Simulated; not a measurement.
# H_i (bond centre, by Cl) in K2SnCl6 (P2_1/c), charge +1, part 2 of 2

Aim: the structure, spin and electronic states of H_i (bond centre, by Cl) in K2SnCl6 (P2_1/c) with charge +1. The model is a cell of 54 host atoms with 1 H put in.

Plane-wave PAW DFT, PBEsol; relaxation and single points of a defect supercell at fixed charge in a uniform background.

So far: The starting structure; Geometry, PBEsol.

### Step 3. Levels and charges at this geometry

Level of this step: plane-wave PAW DFT, PBEsol; single point of a charged defect supercell on the structure relaxed with PBEsol.

The relaxed structure is kept and the sampling changed to a 2×2×2 shifted mesh. This run also reports how far each state near the gap is spread.

The sampling is now a 2×2×2 shifted mesh.

File qp1.point/input.yaml:

```yaml
crystal:
  checkpoint: "../qp1.relax.run"
  host: checkpoint
total_charge: 1
basis:
  ecutwfc: 420
  xc_grid: 2
hamiltonian:
  xc: pbesol
kpoints:
  mp_grid: { grid: [2, 2, 2], shift: [0.5, 0.5, 0.5] }
scf:
  occupations: { method: fermi_dirac, width: 0.01 }
  max_iter: 80
output:
  forces: true
  eigenvalues: true
  charged_corrections:
    epsilon: 2.87
    static_epsilon: [[6.18, 0.0, -0.06], [0.0, 5.71, 0.0], [-0.06, 0.0, 6.23]]
    defect_position: [0.363258, 0.634954, 0.120271]
  eigenstates: { localisation: true }
  populations: true
  band_densities: [{ bands: [v1, v1] }, { bands: [c1, c1] }]
  write_density: true
  write_potential: true
  volumetric_format: npy
checkpoint:
  read: "../qp1.relax.run"
  write: "../qp1.point.run"
  compress: false
  write_wavefunctions: false
  write_every: 100000
```

Run with:

```console
> dft run input.yaml --threads 4 --pin off --max-ram 7536MiB --backend cpu --events-out ev --progress --plain --runs-dir out
```

Numbers of over 12 decimals in the logs are rounded to 6 here.

The log of the run:

```text
[...]
crystal.checkpoint: the structure is that of <dir>, a `relax` run, at its step 15: its result, under pbesol at a charge of 1 e; 55 atoms read, 0 with a starting moment; crystal.structure_sha256 for this input is
[...]
Crystal: 55 atoms, lattice volume = 1525.918 Å³
Basis set: ecut = 420 eV, 29843 PW (Γ), exchange–correlation on 216×144×162 points (8 copies of the dense FFT grid, shifted against one another)
Bands: 277, of which v1, the nominal top of the filled ones, is band 222 counted from 1 (221 counted from 0)
Symmetry: 1 space group operations
[...]
k-points: 4 of 8 (time reversal used)
[...]
Stability of the state it starts from, as read at its close in the unpolarized treatment: not read negative (Ritz values of 1 − χ₀K, real part plus size of imaginary part, from 1.1 to 2.1, by its mixing steps under no symmetry)
[...]
iter 1 solved again at ethr=1.20e-7 eV; its pass at ethr=3.10e-3 eV (dr2=5.31e-4 eV) is discarded
[...]
SCF iter   5: F=-92178.122462 eV  HF=-92178.122462 eV  |F-HF|=5.09e-10  |Δ(HF+E_count)|=   1.08e-7  Δρ=6.78e-7  dr2=1.12e-8  ethr=2.25e-11  ⟨swp⟩=19.0  Hψ=9065  notcnv=0
SCF 1 converged in 5 iterations: F = -92178.122462 eV  dr2 = 1.12e-8
[...]
SCF converged after 5 iterations
Free energy (F): -92178.122462 eV
[...]
Internal energy: -92178.122462 eV  (E = F + TS)
E sigma→0 (E₀):  -92178.122462 eV
Fermi energy:    3.007654 eV
[...]
--- Forces (eV/Å), atoms counted from 1 ---
  atom   1  K      0.00106929     0.00117311    -0.00066944
  atom   2  K      0.00142564    -0.00029314     0.00261037
  [... 1 atom left out ...]
  atom   4  K     -0.00358541    -0.00371139     0.00086308
  [... 2 atoms left out ...]
  atom   7  K     -0.00100003    -0.00147980     0.00232301
  [... 9 atoms left out ...]
  atom  17  Sn     0.00404043     0.00487901     0.00150572
  [... 1 atom left out ...]
  atom  19  Cl     0.00607877     0.00209115     0.00301269
  [... 2 atoms left out ...]
  atom  22  Cl    -0.00167208     0.00095712    -0.00022381
  [... 14 atoms left out ...]
  atom  37  Cl     0.00019254     0.00129264     0.00077034
  [... 3 atoms left out ...]
  atom  41  Cl     0.00224232    -0.00166872    -0.00119599
  [... 2 atoms left out ...]
  atom  44  Cl    -0.00648030    -0.00458134     0.00522910
  [... 2 atoms left out ...]
  atom  47  Cl    -0.00371083     0.00097621    -0.01047187
  [... 7 atoms left out ...]
  atom  55  H      0.00065307    -0.00073127     0.00078408
  max |Σ_I F_I| component: 5.40e-6 eV/Å
--- Charged-cell corrections in eV (Makov–Payne, q = +1.000 e, ε = 2.870 of the electrons, [[6.180, 0.000, -0.060], [0.000, 5.710, 0.000], [-0.060, 0.000, 6.230]] with the ions) ---
[...]
E_corr1          = +0.606632  (monopole, q²α_M/2εL)
  F Makov-Payne    = n/a  (the rows are of the electrons' constant alone; dft place-levels tells what screens the charge)
[...]
--- Band table (eV) ---
[...]
[... further k-points left out ...]
--- Löwdin populations: 55 sites ---
  site symbol       q [e]
     0      K      8.2403
     1      K      8.2343
  [... 1 atom left out ...]
     3      K      8.2409
  [... 2 atoms left out ...]
     6      K      8.2419
  [... 9 atoms left out ...]
    16     Sn     12.8585
  [... 1 atom left out ...]
    18     Cl      7.3216
  [... 2 atoms left out ...]
    21     Cl      7.3286
  [... 14 atoms left out ...]
    36     Cl      7.3041
  [... 3 atoms left out ...]
    40     Cl      7.3220
  [... 2 atoms left out ...]
    43     Cl      7.1206
  [... 2 atoms left out ...]
    46     Cl      7.3152
  [... 7 atoms left out ...]
    54      H      0.7555
  spilling = 0.004270 (of n_electrons = 444.000000)
--- Band densities, each state counted as filled ---
  window                                       electrons  max residual (eV)  cut levels
  bands: [v1, v1]                               2.000000             3.4e-9           0
  bands: [c1, c1]                               2.000000             1.1e-4           0
```

Elapsed: 1.7 min, on 4 threads of Arm Neoverse V2, shared host; peak memory 5.7 GiB; 6.8 min of CPU time.

In the SCF lines HF is the Harris–Foulkes energy and dr2 the Hartree energy of the density residual, in eV; the loop may stop once dr2 is under the threshold and the program's other checks hold. Hψ counts applications of the Hamiltonian.

Under PBEsol at a 2×2×2 shifted mesh the largest force component on this structure is 0.01 eV/Å.

From eigenstates.tsv, first k-point; energies on the run's zero. The participation number counts the atoms that a state is spread over, of 55; bands count from 0.

| spin | band | energy (eV) | occupation | participation | largest share on | share |
| --- | --- | --- | --- | --- | --- | --- |
| both | 216 | 1.567 | 2.00 | 19.5 | Cl39 | 0.09 |
| both | 217 | 1.572 | 2.00 | 24.6 | Cl25 | 0.06 |
| both | 218 | 1.596 | 2.00 | 22.1 | Cl28 | 0.09 |
| both | 219 | 1.603 | 2.00 | 22.6 | Cl26 | 0.09 |
| both | 220 | 1.642 | 2.00 | 24.7 | Cl26 | 0.06 |
| both | 221 | 1.670 | 2.00 | 12.3 | Cl51 | 0.15 |
| both | 222 | 4.347 | 0.00 | 6.4 | Sn17 | 0.30 |
| both | 223 | 4.845 | 0.00 | 25.6 | Sn15 | 0.09 |
| both | 224 | 4.976 | 0.00 | 21.6 | Sn13 | 0.11 |
| both | 225 | 5.185 | 0.00 | 22.9 | Sn14 | 0.10 |
| both | 226 | 5.212 | 0.00 | 24.3 | Sn15 | 0.10 |

Under PBEsol at the first k-point of a 2×2×2 shifted mesh, the highest filled state is spread over 12 of 55 atoms, and the lowest empty one, 2.68 eV above it, is spread over 6 of 55 atoms.

Löwdin populations of the atoms near the centre, and their excess over far atoms of the same element, which can also hold differences between inequivalent host sites (the log counts sites from 0):

| atom | distance from the centre (Å) | electrons | excess |
| --- | --- | --- | --- |
| Sn17 | 1.45 | 12.858 | -0.014 |
| H55 | 1.48 | 0.756 | - |
| Cl44 | 1.51 | 7.121 | -0.261 |
| Cl47 | 2.33 | 7.315 | -0.067 |
| Cl41 | 2.65 | 7.322 | -0.060 |
| Cl22 | 2.66 | 7.329 | -0.053 |
| Cl19 | 2.86 | 7.322 | -0.060 |
| K4 | 3.78 | 8.241 | 0.002 |

Smooth density of the highest filled band in the ac plane at fractional y = 0.635, through the centre, with atoms of K and Sn and Cl and H within 0.45 Å of it.

Values in units of 1e-2 Å⁻³, 13 rows by 16 columns, each cell a mean:
```
0.0 0.0 0.0 0.0 0.0 0.0 0.0 0.0 0.0 0.1 0.3 0.0 0.0 0.0 0.0 0.0
0.0 0.0 0.0 0.0 0.0 0.0 0.0 0.0 0.0 0.4 0.2 0.0 0.0 0.0 0.0 0.1
0.1 0.0 0.0 0.0 0.0 0.0 0.0 0.0 0.0 0.1 0.0 0.0 0.0 0.2 0.9 1.6
0.0 0.0 0.0 0.0 0.0 0.0 0.0 0.0 0.0 0.0 0.0 0.0 0.1 1.2 3.7 1.7
0.8 0.2 0.0 0.0 0.0 0.0 0.0 0.0 0.0 0.0 0.0 0.0 0.1 0.3 0.4 0.2
1.0 0.0 0.0 0.0 0.0 0.0 0.0 0.0 0.0 0.0 0.7 0.8 0.0 0.0 0.0 0.9
0.6 0.0 0.2 0.1 0.0 0.0 0.0 0.0 0.0 0.2 2.3 0.6 0.0 0.0 0.0 0.7
0.1 0.0 0.1 0.1 0.0 0.0 0.0 0.0 0.0 0.2 2.2 0.4 0.1 0.0 0.0 0.3
0.0 0.0 0.0 0.0 0.0 0.0 0.0 0.0 0.0 0.3 0.4 0.7 2.0 0.1 0.0 0.0
0.0 0.0 0.0 0.0 0.0 0.0 0.0 0.0 0.0 0.0 0.2 4.2 3.7 0.1 0.0 0.0
0.0 0.0 0.0 0.0 0.0 0.0 0.0 0.0 0.0 0.0 0.3 1.2 0.3 0.0 0.0 0.0
0.0 0.0 0.0 0.0 0.0 0.0 0.0 0.0 0.0 0.0 0.0 0.0 0.0 0.0 0.0 0.0
0.0 0.0 0.0 0.0 0.0 0.0 0.0 0.0 0.0 0.0 0.4 0.2 0.0 0.0 0.0 0.0
```
Columns run along a (15.9 Å), rows up along c (12.1 Å). Atoms in or near the plane, at fractional coordinates: K at (0.94, 0.25), Sn at (0.83, 0.49), Sn at (0.32, 0.98), Cl at (0.18, 0.47), Cl at (0.66, 0.46), Cl at (0.38, 0.27), Cl at (0.89, 0.74), H at (0.46, 0.23).

Smooth density of the lowest empty band in the ac plane at fractional y = 0.635, through the centre, with atoms of K and Sn and Cl and H within 0.45 Å of it.

Ten even steps from '0' (-0.08 Å⁻³) to '9' (0.16 Å⁻³), each cell a mean:
```
33333334543561056433333333333333333333333333
33333334533565554333333333333333333333333333
33333334333444333333333333333333333333333333
33333333333333333333333333333333333333333333
33333333333333333333333333333333333333333333
33333333333333333333333333333333333333333333
33333333333333333333333333333333333333333333
33333333333333333333333333333333333333333333
33333333333333333333333333333333333333333333
33333333333333333333333333333333333333333333
33333333333333333333333333333333333333333333
33333333333333333333333333333333333333333333
33333333333333333333333333333333333333333333
33333333333333333333333333333333333333333333
33333333333333333333333333333333333333333333
33333333333333333333333333333333333333333333
33333333333333333343333333333333333333333333
33333333333333333333333333333333333333333333
33333333333333344333333333333333333333333333
33333333333333333333333333333333333333333333
33333333333333344433333333333333333333333333
33333333333334677643333333333333333333333333
33333333333358999743333333333333333333333333
33333333333476238633333333333333333333333333
```
Columns run along a (15.9 Å), rows up along c (12.1 Å). Atoms in or near the plane, at fractional coordinates: K at (0.94, 0.25), Sn at (0.83, 0.49), Sn at (0.32, 0.98), Cl at (0.18, 0.47), Cl at (0.66, 0.46), Cl at (0.38, 0.27), Cl at (0.89, 0.74), H at (0.46, 0.23).

Electrostatic potential energy in the ac plane at fractional y = 0.635, through the centre, with atoms of K and Sn and Cl and H within 0.45 Å of it. With pseudopotentials it is smooth inside the atoms' cores, unlike the true potential.

Ten even steps from '0' (-32 eV) to '9' (9 eV), each cell a mean:
```
99999986567469974789999999731479999999999999
99999853477446557899999998412699999999999999
99999866887655789999999998668999999999999999
99999999998888899999999999999998888999999999
99999999999877899999999999999876568999864579
99999999999877899888889999999864578997200179
99999999999889998877899999998866789983000489
99999999999999998778899999999888999973015899
98999999999999998889999999999999999987678999
34799999999999999999988999999999999865567886
02799999988999999999888999999877887556547850
26999997435899999999999999984103774799557731
89999961005999999999999999830003754886578877
99999830048999999999999999600037864456899999
99999865789999999999999999755789887788999999
88999999999999999878899999999999987889999887
68999999999999985214789999999999855689987423
68999999999999840003368999999998645899861001
89999999999999720034379999999998778999720004
99999999999999865788899999999999999998732358
99999999999999888889888899999999999999877899
99999999999998776788888999999999999999999999
99999999999975443578899999999999999999999999
99999999888746994589999999987789999999999999
```
Columns run along a (15.9 Å; values clipped at the 3rd and 97th percentile), rows up along c (12.1 Å). Atoms in or near the plane, at fractional coordinates: K at (0.94, 0.25), Sn at (0.83, 0.49), Sn at (0.32, 0.98), Cl at (0.18, 0.47), Cl at (0.66, 0.46), Cl at (0.38, 0.27), Cl at (0.89, 0.74), H at (0.46, 0.23).

### Step 4. What came out

```json
{
 "charge": "+1",
 "total moment": "none, the run has no spin polarisation",
 "energy gained in the first finished relaxation of this state as set up": "7.50 eV, from the start as set up",
 "largest displacement from the places given at the start": "1.48 Å",
 "neighbours of H55": "Cl 1.34, Cl 2.05, Sn 2.74, Cl 2.97, Cl 3.42, Cl 3.45, K 3.47 Å",
 "highest filled state at the first k-point": "spread over 12 of 55 atoms",
 "lowest empty state at the first k-point": "2.68 eV above it, spread over 6 of 55 atoms"
}
```

**Reading.** At charge +1 the cell relaxes by 7.50 eV from its start (a figure that depends in part on that start) in its first finished relaxation; after the last one (PBEsol) atoms stand up to 1.48 Å from the places given at the start; at the first k-point the highest filled state is spread over 12 of 55 atoms and the lowest empty one lies 2.68 eV above it. The energy fell by 7.498 eV from the randomly displaced start; against the sites as typed, H55 ends farthest off, by 1.48 Å, once the mean shift is taken out. H55 ends 1.48 Å from where it was put, so the defect's name tells the start alone. Limits: PBEsol makes the gap too small and tends to spread out bound carriers; spin–orbit coupling, which can matter with heavy atoms, is left out.

[Logs are printed without paths, hosts, clocks, repeated set-up lines and the standing remarks that a program may print on its own settings, such as how far it seeks lower states.]

[Hosts, paths, dates, database ids (printed as entryN), source tags and the programs' standing remarks are cut or masked in the printed files.]

[A defect's name tells the site on which it was built; relaxed atoms can leave that site.]

[For some hosts the program warned that the k-mesh of the response run may be too coarse for force constants and the static dielectric constant; such warnings are not shown here.]
